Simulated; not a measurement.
# From PBE to G0W0: InSe (P6_3/mmc), part 2 of 2

Aim: the quasiparticle gap of InSe (P6_3/mmc), starting from PBE.

PBE, then G0W0 on it, plane waves, PAW. Known limits of the many-body steps: finite bands, screening cutoff and k mesh; no spin-orbit coupling in G0W0; d shells not analysed; large ε∞ on the G0W0 mesh.

So far. Step 2 (Bands along the symmetry lines): Over mesh and path the gap is 0.393 eV, direct, at k = Γ. Step 3 (The quasiparticle correction): Over 11 of 14 irreducible mesh points the G0W0 gap is 1.157 eV, direct, at k = Γ. The PBE gap of this run on the mesh is 0.393 eV. The two states that bound the G0W0 gap lie that far apart at the start, so the correction of the gap is 1.157 − 0.393 = +0.764 eV.

The database entry behind the starting cell differs from later determinations by our own check (c about 1.7 % long), so it need not match the best structure at ambient conditions.

In doubt: the program warns that the response may not be converged on this k-mesh (in some of the runs), which bears on dielectric and field responses; masses and optical values from hybrid runs of this build are listed as unsure (in some of the runs), which bears on the screening that GW takes from such a start.

### 4. Spin-orbit coupling

This run has two-component orbitals with spin-orbit coupling.

This step: DFT, PBE with spin-orbit coupling, plane waves, PAW; PAW set soft_1.

File input.yaml:

```yaml
crystal:
  lattice:
    - [4.0275, 0.0, 0.0]
    - [-2.01375, 3.487917, 0.0]
    - [0.0, 0.0, 16.795]
  atoms:
    - { symbol: In, position: [0.3333333333, 0.6666666667, 0.1668643278] }
    - { symbol: In, position: [0.6666666667, 0.3333333333, 0.6668643278] }
    - { symbol: In, position: [0.3333333333, 0.6666666667, 0.3331356722] }
    - { symbol: In, position: [0.6666666667, 0.3333333333, 0.8331356722] }
    - { symbol: Se, position: [0.3333333333, 0.6666666667, 0.590195682] }
    - { symbol: Se, position: [0.6666666667, 0.3333333333, 0.090195682] }
    - { symbol: Se, position: [0.3333333333, 0.6666666667, 0.909804318] }
    - { symbol: Se, position: [0.6666666667, 0.3333333333, 0.409804318] }
kpoints:
  mp_grid: { grid: [6, 6, 2] }
  band_path:
    path:
      - [0.0, 0.0, 0.0]
      - [0.50000002, -2.0e-08, 0.0]
      - [0.33333334, 0.3333333, 0.0]
      - [0.0, 0.0, 0.5]
      - [0.50000002, -2.0e-08, 0.5]
      - [0.33333334, 0.3333333, 0.5]
    npoints: 1
hamiltonian:
  xc: pbe
  pseudopotentials: { kind: paw_fr, paw: { folder: soft_1 } }
scf:
  occupations: { method: fermi_dirac, width: 0.02 }
  n_extra_bands: 12
magnetization:
  noncollinear: true
  spin_orbit: true
output:
  eigenvalues: true
```

Run with:

```
$ dft run input.yaml --threads 24 --pin off --max-ram 82944MiB --backend cuda --events-out ev --progress --plain --runs-dir out --devices 1 --max-vram 78GiB
```

Numbers of over 12 decimals in the logs are rounded to 6 here.

What it wrote:

```text
[...]
GPUs: using 1 of 1 available (devices: 1).
[...]
non-collinear run that drives no moment, with spin-orbit: no starting moment large enough to seed its density (crystal.atoms[].spin), no starting occupations that ask for one, no magnetisation constraint and no magnetic field, so the semilocal B_xc is pinned to zero
[...]
Crystal: 8 atoms, lattice volume = 235.929 Å³
Basis set: ecut = 420 eV, 4653 PW (Γ)
Bands: 128, of which v1, the nominal top of the filled ones, is band 116 counted from 1 (115 counted from 0)
Symmetry: 24 space group operations + 24 with time reversal
[...]
k-points: 14 of 72
Projection manifold: j_resolved (fully-relativistic pseudo-atomic orbitals)
[...]
SCF iter   1: F=—  HF=-44285.652280 eV  |F-HF|=—  |Δ(HF+E_count)|=         —  Δρ=4.96e-2  dr2=2.97e1  dr2_m=0.00e0 (ungated)  ethr=3.10e-3  |M|=0.00e0 ∫|m|=0.00e0 μB  |m|>n=0.0e0 m-floor=0.0e0 τ_xc=0.0e0  β_m=0.30  ⟨swp⟩=7.2  Hψ=4503  notcnv=0
[...]
spin=Noncollinear: Resta preconditioning applied to the charge; magnetization (m_x, m_y, m_z) channels mix plain (no charge-response kernel on spin).
SCF iter   2: F=—  HF=-44281.353620 eV  |F-HF|=—  |Δ(HF+E_count)|=    4.30e0  Δρ=2.57e-2  dr2=4.27e0  dr2_m=0.00e0 (ungated)  ethr=3.10e-3  |M|=0.00e0 ∫|m|=0.00e0 μB  |m|>n=0.0e0 m-floor=0.0e0 τ_xc=0.0e0  β_m=0.39  ⟨swp⟩=4.0  Hψ=1764  notcnv=0  defer=56
[...]
SCF iter   6: F=—  HF=-44280.418476 eV  |F-HF|=—  |Δ(HF+E_count)|=   3.02e-3  Δρ=4.09e-4  dr2=1.77e-3  dr2_m=0.00e0 (ungated)  ethr=5.47e-6  |M|=0.00e0 ∫|m|=0.00e0 μB  |m|>n=0.0e0 m-floor=0.0e0 τ_xc=0.0e0  β_m=0.88  ⟨swp⟩=2.6  Hψ=1474  notcnv=0  defer=56
[...]
SCF 1 converged in 10 iterations: F = -44280.417782 eV  dr2 = 2.79e-8
[...]
SCF converged after 10 iterations
[...]
```

The job ended after 2.5 s (1 × NVIDIA GB200 (shared by 2 runs) with 24 threads of Arm Neoverse V2, shared host; peak memory 1.4 GiB).

This step gave:

```
gap                  : 0.3677 eV
valence top at       : Γ
conduction bottom at : Γ
least direct gap     : 0.3677 eV
```

Over mesh and listed points the gap is 0.368 eV, direct, at k = Γ. PBE+SOC against PBE: 0.368 − 0.393 = −0.025 eV, with the same mesh, set of files (read in its fully relativistic form for the spin-orbit run) and cutoff, and both edges at the same k points. The spin-orbit run sees mesh and listed points alone, so its gap is an upper bound: the coupling can move an edge off these points, and the change over the zone, its sign included where it is small, is not known.

### 5. Side by side

Each gap is the least one over the points named; times are wall times on shared hosts, not benchmarks. A G0W0 time includes the run's own self-consistent start. Runs with listed points see these and the mesh alone, so an edge that moves elsewhere is missed. Rows marked * are further runs, not shown as steps, whose inputs differ from the G0W0 step on the same start in the columns given; solver thresholds can differ too. Rows marked ? have an edge level that the program doubts.

| level | mesh | files, cutoff | bands summed, screening | points | gap (eV) | valence top | conduction bottom | least direct gap (eV) | time |
| --- | --- | --- | --- | --- | --- | --- | --- | --- | --- |
| PBE | 6×6×2 | soft_1 PAW, 420 eV | - | mesh and path | 0.393 | Γ | Γ | 0.393 | 1.7 s |
| PBE+SOC | 6×6×2 | soft_1 PAW, 420 eV | - | mesh and listed points | 0.368 | Γ | Γ | 0.368 | 2.5 s |
| G0W0@PBE*? | 6×6×2 | soft_1 PAW, 420 eV | 219, 45 eV | 11 of 14 irreducible mesh points | 1.151 | Γ | Γ | 1.151 | 11 s |
| G0W0@PBE*? | 6×6×2 | soft_1 PAW, 420 eV | 515, 90 eV | 11 of 14 irreducible mesh points | 0.980 | Γ | Γ | 0.980 | 17 s |
| G0W0@PBE? | 6×6×2 | soft_1 PAW, 420 eV | 1042, 150 eV | 11 of 14 irreducible mesh points | 1.157 | Γ | Γ | 1.157 | 59 s |
| G0W0@PBE* | 6×6×1 | soft_1 PAW, 420 eV | 515, 90 eV | 6 of 7 irreducible mesh points | 0.885 | Γ | Γ | 0.885 | 6.9 s |
| G0W0@PBE* | 6×6×2 | soft_1 PAW, 420 eV | 515, 90 eV, plasmon pole | 11 of 14 irreducible mesh points | 1.128 | Γ | Γ | 1.128 | 14 s |

### 6. Summary of results

```yaml
pbe_gap_over_mesh_and_path: 0.393 eV, direct, at k = Γ
g0w0_pbe_gap_over_11_of_14_irreducible_mesh_points: 1.157 eV, direct, at k = Γ
pbe_soc_gap_over_mesh_and_listed_points: 0.368 eV
gw_settings: 6×6×2 mesh, 984 empty bands, screening to 150 eV, PAW set soft_1 files
known_limits: finite bands, screening cutoff and k mesh; no spin-orbit coupling in G0W0; d shells not analysed; large ε∞ on the G0W0 mesh
```

**Reading.** Over 11 of 14 irreducible mesh points the G0W0 gap is 1.157 eV, direct, at k = Γ. The PBE gap of this run on the mesh is 0.393 eV. The two states that bound the G0W0 gap lie that far apart at the start, so the correction of the gap is 1.157 − 0.393 = +0.764 eV. The valence state moves by 6.287 − 7.017 = −0.730 eV and the conduction state by 7.444 − 7.410 = +0.034 eV, on the run's own scale; how far single levels stand from their limit in bands is not shown. Both edges that PBE shows over mesh and path lie at k points where levels were corrected. Levels at other points were not corrected, so a lower G0W0 gap elsewhere in the zone is not ruled out. From 219 bands and 45 eV to 1042 bands and 150 eV the gap moves by 1.157 − 1.151 = +0.006 eV (rung by rung 1.151, 0.980, 1.157 eV); bands and screening cutoff rise together, so their parts are not told apart. An edge row is in doubt in the runs with 219, 515 and 1042 bands, so no limit is drawn and it is not known. With the 6×6×1 mesh in place of the 6×6×2 mesh and all else as in the G0W0@PBE row with 515 bands, the gap differs by 0.885 − 0.980 = −0.095 eV, and that of the start by 0.391 − 0.393 = −0.002 eV. The program doubts an edge level of G0W0@PBE with 515 bands (6×6×2, soft_1 PAW). With the plasmon pole model in place of the contour deformation model and all else as in the G0W0@PBE row with 515 bands, the gap differs by 1.128 − 0.980 = +0.148 eV. The program doubts an edge level of G0W0@PBE with 515 bands (6×6×2, soft_1 PAW). G0W0 on other starts in this series, not shown as steps and not all at these settings: 1.482 eV on HSE06 (6×6×2, soft_1 PAW, 515 bands, 90 eV) and 0.945 eV on LDA (6×6×2, soft_1 PAW, 515 bands, 90 eV). The program doubts an edge level of G0W0@LDA with 515 bands (6×6×2, soft_1 PAW). PBE+SOC against PBE: 0.368 − 0.393 = −0.025 eV, with the same mesh, set of files (read in its fully relativistic form for the spin-orbit run) and cutoff, and both edges at the same k points. The spin-orbit run sees mesh and listed points alone, so its gap is an upper bound: the coupling can move an edge off these points, and the change over the zone, its sign included where it is small, is not known. What spin-orbit coupling does to the G0W0 levels was not computed, so no sum with the G0W0 gap is formed. For the G0W0 step: the program marks 7 of the 44 corrected levels as in doubt (energies apart, Σc rises), among them the valence top. The G0W0 runs are scalar-relativistic. One-shot GW is known to converge slowly in bands for compounds with shallow d shells. The cell holds In; the filling of the d shell and its place against the gap were not analysed here. The largest eigenvalue of the RPA ε∞ is large: 29 in G0W0@PBE (6×6×2, 1042 bands), 29 in G0W0@PBE (6×6×2, 219 bands), 29 in G0W0@PBE (6×6×2, 515 bands), 52 in G0W0@PBE (6×6×1, 515 bands) and 29 in G0W0@PBE (6×6×2, 515 bands). A perturbation-theory run of this series on PBE, not shown as a step (6×6×2 (response on 1536 points) mesh, soft_1 PAW), gives 8.2 and 9.3 (stated error 0.1), so a mesh with so large a value overstates the long-range screening, which bears on the G0W0 gap by an amount not known here. G0W0@PBE runs of this series with other atomic data on the same mesh, not shown as steps, give 0.983 eV (hard PAW, 710 eV, 531 bands, screening to 90 eV; the table's row with the same empty bands and screening cutoff has 0.980 eV); where bands and cutoffs differ too, the part of the files is not isolated. The program doubts an edge level of G0W0@PBE with 531 bands (6×6×2, hard PAW).

[Paths, hosts, dates, memory and timing lines, banners, echoed tables and standing remarks are left out of the program output.]

[Logs are printed without paths, hosts, clocks, repeated set-up lines and the standing remarks that a program may print on its own settings, such as how far it seeks lower states.]

[Runs of the session that timed out or met a known fault of the program may be left out.]

[Cells called generated may have been cut or substituted from an entry of the Crystallography Open Database or the Materials Project.]

[Hosts, paths, dates, database ids (printed as entryN), source tags and the programs' standing remarks are cut or masked in the printed files.]

[Where an RPA ε∞ is given, it is that of the G0W0 mesh and is not shown converged in it. Names of k-points follow the symmetry that the program found, which can be lower than the space group named. Band edges on a path are those of the sampled points; other points can move an edge, and change direct to indirect where valleys lie close.]

[Hybrid gaps are those of their k-mesh and are not shown converged in it.]
